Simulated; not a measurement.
# Charge state −1 of V_S (site 2) in SrAl2S4 (Cccm)

Wanted: the geometry of V_S (site 2) at charge −1 in SrAl2S4 (Cccm), and the states that it brings. We take a cell of 56 host atoms with 1 S taken out.

Calculated with an electronic-structure code; plane-wave PAW DFT, PBEsol; relaxation and single points of a defect supercell at fixed charge in a uniform background.

## Step 1: Set-up

The cell holds 55 atoms: 8 Sr, 16 Al and 31 S. Its edges and angles: a = 14.695 Å, b = 11.978 Å, c = 11.937 Å, α = 75.8°, β = 52.2°, γ = 52.0°. It derives from SrAl2S4 (space group Cccm). Nearest the centre at fractional (0.417, 0.417, 0.833): Al14 at 2.27 Å, Al12 at 2.27 Å, Sr8 at 3.11 Å, Sr6 at 3.11 Å, S48 at 3.44 Å, S49 at 3.45 Å, S52 at 3.45 Å, S30 at 3.75 Å. The cell carries charge −1.

Known beforehand: the electronic dielectric constant, (5.15, 4.65, 4.64), and the static one, (9.32, 8.46, 7.92), computed on the host (DFPT, PBEsol).

The cell's shortest repeat is 11.8 Å.

The run is spin-polarised, with the moment locked to 1 μB.

## Step 2: Relaxing the atoms, PBEsol

The atoms start from small random displacements, which break the site symmetry. Forces are taken at the zone centre alone. The cell holds 1 electron more than the neutral one, with a uniform background that keeps it neutral on the whole. The electron count is odd, so at least one spin is unpaired; this run locks the moment at 1 μB.

Contents of qm1_M1.relax/input.yaml:

```yaml
crystal:
  lattice:
    - [0.0, 10.36681651, 10.41477529]
    - [5.9170856, 0.0, 10.41477529]
    - [5.9170856, 10.36681651, 0.0]
  atoms:
    - { symbol: Sr, position: [0.375, 0.875, 0.125] }
    - { symbol: Sr, position: [0.375, 0.875, 0.625] }
    - { symbol: Sr, position: [0.875, 0.375, 0.125] }
    - { symbol: Sr, position: [0.875, 0.375, 0.625] }
    - { symbol: Sr, position: [0.125, 0.625, 0.375] }
    - { symbol: Sr, position: [0.125, 0.625, 0.875] }
    - { symbol: Sr, position: [0.625, 0.125, 0.375] }
    - { symbol: Sr, position: [0.625, 0.125, 0.875] }
    - { symbol: Al, position: [0.11860937, 0.88139063, 0.11981371] }
    - { symbol: Al, position: [0.11860937, 0.88139063, 0.61981371] }
    - { symbol: Al, position: [0.61860937, 0.38139063, 0.11981371] }
    - { symbol: Al, position: [0.61860937, 0.38139063, 0.61981371] }
    - { symbol: Al, position: [0.38139063, 0.61860937, 0.38018629] }
    - { symbol: Al, position: [0.38139063, 0.61860937, 0.88018629] }
    - { symbol: Al, position: [0.88139063, 0.11860937, 0.38018629] }
    - { symbol: Al, position: [0.88139063, 0.11860937, 0.88018629] }
    - { symbol: Al, position: [0.36981371, 0.13018629, 0.36860937] }
    - { symbol: Al, position: [0.36981371, 0.13018629, 0.86860937] }
    - { symbol: Al, position: [0.86981371, 0.63018629, 0.36860937] }
    - { symbol: Al, position: [0.86981371, 0.63018629, 0.86860937] }
    - { symbol: Al, position: [0.13018629, 0.36981371, 0.13139063] }
    - { symbol: Al, position: [0.13018629, 0.36981371, 0.63139063] }
    - { symbol: Al, position: [0.63018629, 0.86981371, 0.13139063] }
    - { symbol: Al, position: [0.63018629, 0.86981371, 0.63139063] }
    - { symbol: S, position: [0.32363617, 0.67636383, 0.09106716] }
    - { symbol: S, position: [0.32363617, 0.67636383, 0.59106716] }
    - { symbol: S, position: [0.82363617, 0.17636383, 0.09106716] }
    - { symbol: S, position: [0.82363617, 0.17636383, 0.59106716] }
    - { symbol: S, position: [0.17636383, 0.82363617, 0.40893284] }
    - { symbol: S, position: [0.17636383, 0.82363617, 0.90893284] }
    - { symbol: S, position: [0.67636383, 0.32363617, 0.40893284] }
    - { symbol: S, position: [0.67636383, 0.32363617, 0.90893284] }
    - { symbol: S, position: [0.34106716, 0.15893284, 0.07363617] }
    - { symbol: S, position: [0.34106716, 0.15893284, 0.57363617] }
    - { symbol: S, position: [0.84106716, 0.65893284, 0.07363617] }
    - { symbol: S, position: [0.84106716, 0.65893284, 0.57363617] }
    - { symbol: S, position: [0.15893284, 0.34106716, 0.42636383] }
    - { symbol: S, position: [0.15893284, 0.34106716, 0.92636383] }
    - { symbol: S, position: [0.65893284, 0.84106716, 0.42636383] }
    - { symbol: S, position: [0.65893284, 0.84106716, 0.92636383] }
    - { symbol: S, position: [0.41743095, 0.91743095, 0.33256905] }
    - { symbol: S, position: [0.41743095, 0.91743095, 0.83256905] }
    - { symbol: S, position: [0.91743095, 0.41743095, 0.33256905] }
    - { symbol: S, position: [0.91743095, 0.41743095, 0.83256905] }
    - { symbol: S, position: [0.08256905, 0.08256905, 0.16743095] }
    - { symbol: S, position: [0.08256905, 0.08256905, 0.66743095] }
    - { symbol: S, position: [0.58256905, 0.58256905, 0.16743095] }
    - { symbol: S, position: [0.58256905, 0.58256905, 0.66743095] }
    - { symbol: S, position: [0.08256905, 0.58256905, 0.16743095] }
    - { symbol: S, position: [0.08256905, 0.58256905, 0.66743095] }
    - { symbol: S, position: [0.58256905, 0.08256905, 0.16743095] }
    - { symbol: S, position: [0.58256905, 0.08256905, 0.66743095] }
    - { symbol: S, position: [0.41743095, 0.41743095, 0.33256905] }
    - { symbol: S, position: [0.41743095, 0.41743095, 0.83256905] }
    - { symbol: S, position: [0.91743095, 0.91743095, 0.33256905] }
    - { symbol: S, position: [0.91743095, 0.91743095, 0.83256905] }
  supercell: [1, 1, 1]
  defects: [{ vacancy: 53 }]
total_charge: -1
basis:
  ecutwfc: 420
  xc_grid: 2
hamiltonian:
  xc: pbesol
kpoints:
  mp_grid: { grid: [1, 1, 1] }
magnetization:
  spin_polarized: true
  initial_magnetization: 1
  spin_locking: { lock_magnetization: hard }
scf:
  occupations: { method: fixed }
  max_iter: 60
output:
  forces: true
  charged_corrections: { epsilon: [5.15, 4.65, 4.64], static_epsilon: [9.32, 8.46, 7.92] }
relax:
  f_tol: 0.02
  max_steps: 80
  random_displacement: { seed: 7975 }
checkpoint:
  write: "../qm1_M1.relax.run"
  compress: false
  write_wavefunctions: true
  write_every: 100000
```

Launch:

```bash
dft run input.yaml --threads 4 --pin off --max-ram 6594MiB --backend cpu --events-out ev --progress --plain --runs-dir out
```

Numbers of over 12 decimals in the logs are rounded to 6 here.

The program printed:

```text
[... repeated set-up lines and file paths are left out, and long positions are rounded to six places ...]
Engine: dft, aarch64-unknown-linux-gnu
Pseudopotentials: kind: paw
Pseudopotential: Sr, paw, valence charge 10, recommended cutoff 420 eV (normal), Sr.paw
Pseudopotential: Al, paw, valence charge 3, recommended cutoff 420 eV (normal), Al.paw
Pseudopotential: S, paw, valence charge 6, recommended cutoff 420 eV (normal), S.paw
Functional definition: PBEsol
  exchange = pbesol_x
  correlation = pbesol_c
Crystal: 55 atoms, lattice volume = 1277.713 Å³
Basis set: ecut = 420 eV, 24919 PW (Γ), exchange–correlation on 200×162×160 points (8 copies of the dense FFT grid, shifted against one another)
Bands: 213, of which v1, the nominal top of the filled ones, is band 158 counted from 1 (157 counted from 0)
Symmetry: 1 space group operations
k-points: 1
Non-local potential: Sr, projectors of the file, l = 0: 3, l = 1: 2, l = 2: 2
Non-local potential: Al, projectors of the file, l = 0: 2, l = 1: 2, l = 2: 1
Non-local potential: S, projectors of the file, l = 0: 2, l = 1: 2, l = 2: 2
PAW form: soft (Blöchl's): semilocal exchange-correlation on the pseudo side does not see the compensation charge
PAW frozen core: Sr, regenerated for the run's functional, and the local potential with it (the file was generated under x = pbe(κ = 0.804, μ = 0.219515), c = pbe(β = 0.066725))
PAW frozen core: Al, regenerated for the run's functional, and the local potential with it (the file was generated under x = pbe(κ = 0.804, μ = 0.219515), c = pbe(β = 0.066725))
PAW frozen core: S, regenerated for the run's functional, and the local potential with it (the file was generated under x = pbe(κ = 0.804, μ = 0.219515), c = pbe(β = 0.066725))
PAW one-centre angular grid: Sr, 110 points (default); XC on 64 Gauss nodes
PAW one-centre angular grid: Al, 110 points (default); XC on 64 Gauss nodes
PAW one-centre angular grid: S, 110 points (default); XC on 64 Gauss nodes
Initial density: superposition of atomic densities (chi_scale 0.1, normalization cell, long waves kept (reshape's long-wave potential 0.09 eV rms))
Starting moments: Σ|m| = 1 μB on 55 of 55 sites
Initial wavefunctions: pseudopotential atomic-orbital guess
Functional: x = pbesol(κ = 0.804, μ = 0.123457), c = pbesol(β = 0.046)
SCF iter   1: F=—  HF=-63842.589829 eV  |F-HF|=—  |Δ(HF+E_count)|=         —  Δρ=1.78e-2 (↑1.78e-2 ↓1.78e-2)  dr2=2.90e1  dr2_m=2.93e-2  M=1.000 μB ∫|m|=1.010 μB  β_m=0.30  ethr=3.10e-3  ⟨swp⟩=9.0  Hψ=1970  notcnv=0  defer=106
preconditioner: auto → Resta (q_TF=auto, 2.160 Å⁻¹)  ε∞=4.0  [insulator: Δε(μ)=0.075 eV  Ē_g=9.548 eV  n_scr=192 (ndim 8)  ℏωp=16.5 eV  f_vac=0.000  ε∞_Penn≈4.0]
spin=Collinear: Resta preconditioning applied to the charge; magnetization (m = ρ↑ − ρ↓) channel mixes plain (no charge-response kernel on spin).
SCF iter   2: F=—  HF=-63837.306298 eV  |F-HF|=—  |Δ(HF+E_count)|=    5.28e0  Δρ=1.28e-2 (↑1.27e-2 ↓1.28e-2)  dr2=1.47e1  dr2_m=1.45e-2  M=1.000 μB ∫|m|=1.017 μB  β_m=0.65  ethr=3.10e-3  ⟨swp⟩=4.0  Hψ=759  notcnv=0  defer=104
SCF iter   3: F=—  HF=-63832.000187 eV  |F-HF|=—  |Δ(HF+E_count)|=    5.31e0  Δρ=2.13e-3 (↑2.12e-3 ↓2.13e-3)  dr2=2.74e-1  dr2_m=5.31e-4  M=1.000 μB ∫|m|=1.089 μB  β_m=0.80  ethr=3.10e-3  ⟨swp⟩=4.0  Hψ=1113  notcnv=0  defer=105
SCF iter   4: F=—  HF=-63832.039580 eV  |F-HF|=—  |Δ(HF+E_count)|=   3.94e-2  Δρ=6.34e-4 (↑6.34e-4 ↓5.53e-4)  dr2=3.63e-2  dr2_m=2.09e-4  M=1.000 μB ∫|m|=1.105 μB  β_m=0.86  ethr=8.71e-5  ⟨swp⟩=4.0  Hψ=667  notcnv=0  defer=106
SCF iter   5: F=—  HF=-63832.053234 eV  |F-HF|=—  |Δ(HF+E_count)|=   1.37e-2  Δρ=2.14e-4 (↑2.14e-4 ↓1.99e-4)  dr2=5.94e-3  dr2_m=1.28e-5  M=1.000 μB ∫|m|=1.108 μB  β_m=0.93  ethr=1.15e-5  ⟨swp⟩=4.5  Hψ=545  notcnv=0  defer=107
SCF iter   6: F=—  HF=-63832.060856 eV  |F-HF|=—  |Δ(HF+E_count)|=   7.62e-3  Δρ=1.21e-4 (↑1.21e-4 ↓8.79e-5)  dr2=1.92e-3  dr2_m=1.56e-5  M=1.000 μB ∫|m|=1.110 μB  β_m=0.97  ethr=1.89e-6  ⟨swp⟩=3.0  Hψ=624  notcnv=0  defer=107
SCF iter   7: F=—  HF=-63832.062660 eV  |F-HF|=—  |Δ(HF+E_count)|=   1.80e-3  Δρ=5.11e-5 (↑5.11e-5 ↓3.41e-5)  dr2=2.84e-4  dr2_m=4.38e-6  M=1.000 μB ∫|m|=1.110 μB  β_m=0.96  ethr=6.08e-7  ⟨swp⟩=3.0  Hψ=576  notcnv=0  defer=107
SCF iter   8: F=—  HF=-63832.062857 eV  |F-HF|=—  |Δ(HF+E_count)|=   1.97e-4  Δρ=2.41e-5 (↑2.41e-5 ↓1.41e-5)  dr2=6.22e-5  dr2_m=9.94e-7  M=1.000 μB ∫|m|=1.110 μB  β_m=0.97  ethr=9.02e-8  ⟨swp⟩=3.0  Hψ=522  notcnv=0  defer=107
SCF iter   9: F=—  HF=-63832.062897 eV  |F-HF|=—  |Δ(HF+E_count)|=   3.99e-5  Δρ=8.04e-6 (↑8.04e-6 ↓6.57e-6)  dr2=5.81e-6  dr2_m=6.45e-8  M=1.000 μB ∫|m|=1.110 μB  β_m=0.97  ethr=3.17e-9  ⟨swp⟩=4.0  Hψ=1667  notcnv=0
SCF iter  10: F=—  HF=-63832.062901 eV  |F-HF|=—  |Δ(HF+E_count)|=   3.81e-6  Δρ=4.38e-6 (↑4.38e-6 ↓2.29e-6)  dr2=1.87e-6  dr2_m=3.64e-8  M=1.000 μB ∫|m|=1.110 μB  β_m=0.99  ethr=1.84e-9  ⟨swp⟩=4.5  Hψ=1015  notcnv=0
SCF iter  11: F=-63832.062902 eV  HF=-63832.062902 eV  |F-HF|=1.76e-7  |Δ(HF+E_count)|=   7.89e-7  Δρ=1.74e-6 (↑1.74e-6 ↓1.02e-6)  dr2=2.91e-7  dr2_m=4.88e-9  M=1.000 μB ∫|m|=1.110 μB  ethr=5.94e-10  ⟨swp⟩=4.0  Hψ=894  notcnv=0
SCF 1 converged in 11 iterations: F = -63832.062902 eV  dr2 = 2.91e-7
  greatest PAW one-centre occupation: 0.986 electrons in one spin orbital (limit 2), on the Sr atom at site 2 (counted from 0), in its partial waves of l = 0
relax step   1: F+E_penalty+E_count = -63832.06290181 eV  Δ(F+E_penalty+E_count) = +0.000e0 eV  max|allowed force component| = 1.869e0 eV/Å  Δτ_max = 0.0000 Å  (11 SCF iters, dr2 threshold 1.00e-5 eV, accepted)
[... the SCF cycles and remarks between the steps are left out from here to the last step ...]
relax step   2: F+E_penalty+E_count = -63833.26779828 eV  Δ(F+E_penalty+E_count) = -1.205e0 eV  max|allowed force component| = 7.378e-1 eV/Å  Δτ_max = 0.1948 Å  (6 SCF iters, dr2 threshold 1.00e-4 eV, accepted)
relax step   3: F+E_penalty+E_count = -63833.54740508 eV  Δ(F+E_penalty+E_count) = -2.796e-1 eV  max|allowed force component| = 1.463e-1 eV/Å  Δτ_max = 0.1286 Å  (6 SCF iters, dr2 threshold 3.40e-5 eV, accepted)
relax step   4: F+E_penalty+E_count = -63833.57335587 eV  Δ(F+E_penalty+E_count) = -2.595e-2 eV  max|allowed force component| = 1.163e-1 eV/Å  Δτ_max = 0.0580 Å  (6 SCF iters, dr2 threshold 1.34e-6 eV, accepted)
relax step   5: F+E_penalty+E_count = -63833.58957055 eV  Δ(F+E_penalty+E_count) = -1.621e-2 eV  max|allowed force component| = 4.774e-2 eV/Å  Δτ_max = 0.0825 Å  (6 SCF iters, dr2 threshold 8.45e-7 eV, accepted)
relax step   6: F+E_penalty+E_count = -63833.59211394 eV  Δ(F+E_penalty+E_count) = -2.543e-3 eV  max|allowed force component| = 2.058e-2 eV/Å  Δτ_max = 0.0187 Å  (6 SCF iters, accepted)
SCF iter   1: F=—  HF=-63833.591339 eV  |F-HF|=—  |Δ(HF+E_count)|=         —  Δρ=7.59e-5 (↑7.59e-5 ↓7.45e-5)  dr2=3.58e-4  dr2_m=1.66e-6  M=1.000 μB ∫|m|=1.114 μB  β_m=0.30  ethr=1.04e-6  ⟨swp⟩=5.0  Hψ=796  notcnv=0  defer=107
SCF iter   2: F=—  HF=-63833.591298 eV  |F-HF|=—  |Δ(HF+E_count)|=   4.05e-5  Δρ=5.49e-5 (↑5.49e-5 ↓5.39e-5)  dr2=1.73e-4  dr2_m=9.22e-7  M=1.000 μB ∫|m|=1.114 μB  β_m=0.65  ethr=1.14e-7  ⟨swp⟩=1.5  Hψ=443  notcnv=0  defer=107
SCF iter   3: F=—  HF=-63833.591241 eV  |F-HF|=—  |Δ(HF+E_count)|=   5.70e-5  Δρ=8.73e-6 (↑8.73e-6 ↓8.42e-6)  dr2=3.11e-6  dr2_m=2.64e-8  M=1.000 μB ∫|m|=1.114 μB  β_m=0.73  ethr=5.48e-8  ⟨swp⟩=2.0  Hψ=622  notcnv=0  defer=103
SCF iter   4: F=—  HF=-63833.592434 eV  |F-HF|=—  |Δ(HF+E_count)|=   1.19e-3  Δρ=2.21e-6 (↑2.21e-6 ↓2.12e-6)  dr2=2.94e-7  dr2_m=2.46e-9  M=1.000 μB ∫|m|=1.114 μB  β_m=0.78  ethr=9.87e-10  ⟨swp⟩=2.0  Hψ=636  notcnv=0  defer=103
SCF iter   5: F=-63833.592435 eV  HF=-63833.592435 eV  |F-HF|=1.65e-8  |Δ(HF+E_count)|=   9.67e-8  Δρ=6.09e-7 (↑6.09e-7 ↓5.96e-7)  dr2=2.55e-8  dr2_m=1.27e-10  M=1.000 μB ∫|m|=1.114 μB  ethr=3.17e-11  ⟨swp⟩=5.0  Hψ=1218  notcnv=0
SCF 7 converged in 5 iterations: F = -63833.592435 eV  dr2 = 2.55e-8
relax step   7: F+E_penalty+E_count = -63833.59243460 eV  Δ(F+E_penalty+E_count) = -3.207e-4 eV  max|allowed force component| = 2.299e-3 eV/Å  Δτ_max = 0.0059 Å  (5 SCF iters, accepted)
NSCF: frozen V_eff on 1 k-points
the band table was solved once a step of the walk had ended and its energy, with any forces and stress, was formed, with the checks that follow a solve (2352 applications of the Hamiltonian). They found nothing against the state; [...]
SCF converged after 5 iterations
Magnetization: 1.0000 μB (158.0000 up, 157.0000 down)
Absolute magnetization: 1.1151 μB (∫|ρ↑−ρ↓|, with the PAW one-centre terms)
Spin contamination: 0.0059 ħ² per cell (⟨S²⟩ above its minimum at these occupations)
Per-site moments (μB) at R_I (Å): [(0.00259165, 1.259828), (0.00172841, 1.237955), (0.00259126, 1.259743), [... 52 left out ...]
Free energy (F): -63833.592435 eV
Harris-Foulkes:  -63833.592435 eV  (|F-HF|=1.65e-8)
Internal energy: -63833.592435 eV  (E = F + TS)
E sigma→0 (E₀):  -63833.592435 eV
Fermi energy:    7.238917 (↑ 7.238917, ↓ 5.516669) eV
--- Per-component energies (eV) ---
  E_band       = -1015.099445
  E_kinetic    = 5682.348686
  E_local      = -10381.091549  (includes V_loc(G=0)·N_el)
  E_nonlocal   = 2675.891448
  E_hartree    = 3028.708512
  E_xc         = -5010.577473
  E_vxc        = -4502.334604  (∫ρ·V_xc dr)
  E_paw        = -46543.381527  (= ΣΔE_a)
  E_vpaw       = -547.330674  (= ΣTr[D̂ρ^β])
  E_aug_tail   = -0.000001  (compensation charges beyond the density's cutoff)
  E_ewald      = -13288.791964
  E_core_change = 3.301432  (= ΣΔE_core)
  E_smearing   = -0.000000  (= −TS)
  E_closure    = 0.000000  (closes the sum)
  E_deformation_potential = -12.107046  (in the stress; not in F)
  Σ components = -63833.592435   (vs F -63833.592435, Δ=0.00e0)
--- Forces (eV/Å), atoms counted from 1 ---
  atom   1  Sr     0.00043768     0.00058987    -0.00039709
  atom   2  Sr     0.00029112    -0.00096940    -0.00004603
  [... 3 atoms left out ...]
  atom   6  Sr     0.00092771    -0.00018098     0.00034745
  [... 1 atom left out ...]
  atom   8  Sr    -0.00070072     0.00050788    -0.00025662
  [... 3 atoms left out ...]
  atom  12  Al    -0.00229795    -0.00006140     0.00030459
  [... 1 atom left out ...]
  atom  14  Al    -0.00032406    -0.00029999    -0.00055881
  [... 6 atoms left out ...]
  atom  21  Al     0.00071960    -0.00066475    -0.00028272
  [... 6 atoms left out ...]
  atom  28  S      0.00181093    -0.00059834    -0.00087854
  [... 1 atom left out ...]
  atom  30  S     -0.00080197     0.00109720     0.00058339
  [... 17 atoms left out ...]
  atom  48  S     -0.00023709    -0.00048629    -0.00115912
  atom  49  S     -0.00153888    -0.00021687     0.00080849
  [... 2 atoms left out ...]
  atom  52  S     -0.00065661     0.00015512    -0.00034839
  [... 3 atoms left out ...]
  max |Σ_I F_I| component: 3.74e-5 eV/Å
--- Charged-cell corrections in eV (Makov–Payne, q = -1.000 e, ε = [9.320, 8.460, 7.920]) ---
  F (periodic)     = -63833.592435  (uncorrected; the corrections below are reported, never added to it)
  E_corr1          = +0.223219  (monopole, q²α_M/2ε̄L, of the cell on which ε is isotropic)
  F Makov-Payne    = -63833.369216  (F + E_corr1; no measured alignment; for a localised charge, not one spread in a band: unchecked)
  no potential alignment in this run, which stands beside a crystal: run the host's input off dft write-host-input, and read the two finished runs by dft place-levels (neither reads a slab, a wire or a sheet, whose cell leaves a vacuum)
--- Band table (eV) ---
  k-point 0 ↑: bands = ["-29.3468", "-29.3463", "-29.2498", "-29.2497", [... 205 left out ...] "10.4461", "10.4522", "10.4722", "10.5329"]
  k-point 0 ↓: bands = ["-29.3452", "-29.3447", "-29.2496", "-29.2495", [... 205 left out ...] "10.4607", "10.4716", "10.4886", "10.5598"]
--- Relaxed structure (7 steps of the walk, 7 accepted, 0 SCFs on fresh bases) ---
  F+E_penalty+E_count = -63833.59243460 eV   max|allowed force component| = 2.299e-3 eV/Å
  atoms:
    - { symbol: Sr, position: [0.375746, 0.872707, 0.121045] }
    - { symbol: Sr, position: [0.379167, 0.867129, 0.627949] }
    [... 3 atoms left out ...]
    - { symbol: Sr, position: [0.121263, 0.636394, 0.879729] }
    [... 1 atom left out ...]
    - { symbol: Sr, position: [0.636800, 0.120906, 0.861789] }
    [... 3 atoms left out ...]
    - { symbol: Al, position: [0.602283, 0.368930, 0.651522] }
    [... 1 atom left out ...]
    - { symbol: Al, position: [0.369155, 0.602085, 0.876578] }
    [... 6 atoms left out ...]
    - { symbol: Al, position: [0.132863, 0.371922, 0.128595] }
    [... 6 atoms left out ...]
    - { symbol: S, position: [0.841611, 0.164647, 0.584154] }
    [... 1 atom left out ...]
    - { symbol: S, position: [0.164908, 0.841311, 0.908833] }
    [... 17 atoms left out ...]
    - { symbol: S, position: [0.577765, 0.577488, 0.672053] }
    - { symbol: S, position: [0.084610, 0.584852, 0.165283] }
    [... 2 atoms left out ...]
    - { symbol: S, position: [0.585120, 0.084388, 0.664540] }
    [... 3 atoms left out ...]
```

The job ended after 72 s (4 threads of Arm Neoverse V2, shared host; peak memory 1.9 GiB; 4.6 min of CPU time).

Relaxation path:

```tsv
step	energy less that of the first step (eV)	largest force component (eV/Å)
1	0.0000	1.8692
2	-1.2049	0.7378
3	-1.4845	0.1463
4	-1.5105	0.1163
5	-1.5267	0.0477
6	-1.5292	0.0206
7	-1.5295	0.0023
```

The atoms that moved most (Å, from the sites as typed, ahead of the random displacement, the mean shift of all atoms taken out):

```tsv
atom	dx	dy	dz	length
Al12	0.117	0.162	-0.307	0.366
Al14	-0.116	-0.162	-0.306	0.365
S30	0.107	-0.118	0.058	0.169
S28	-0.107	0.117	0.058	0.169
Sr8	-0.099	-0.012	0.073	0.124
Sr6	0.099	0.013	0.073	0.123
S25	-0.055	-0.089	-0.038	0.111
S31	0.056	0.089	-0.038	0.111
```

The largest force component ends at 0.0023 eV/Å, within the tolerance of 0.02 eV/Å. The energy fell by 1.53 eV, counted from the randomly displaced start.

The atoms nearest to the centre after the run:

```tsv
atom	distance (Å)
Al14	1.962
Al12	1.965
Sr8	3.129
Sr6	3.129
S48	3.337
S49	3.424
S52	3.429
Al21	3.746
Al18	3.748
```

(Part 1 of 2 ends here.)

[Logs are printed without paths, hosts, clocks, repeated set-up lines and the standing remarks that a program may print on its own settings, such as how far it seeks lower states.]

[Hosts, paths, dates, database ids (printed as entryN), source tags and the programs' standing remarks are cut or masked in the printed files.]

[A defect's name tells the site on which it was built; relaxed atoms can leave that site.]

[For some hosts the program warned that the k-mesh of the response run may be too coarse for force constants and the static dielectric constant; such warnings are not shown here.]
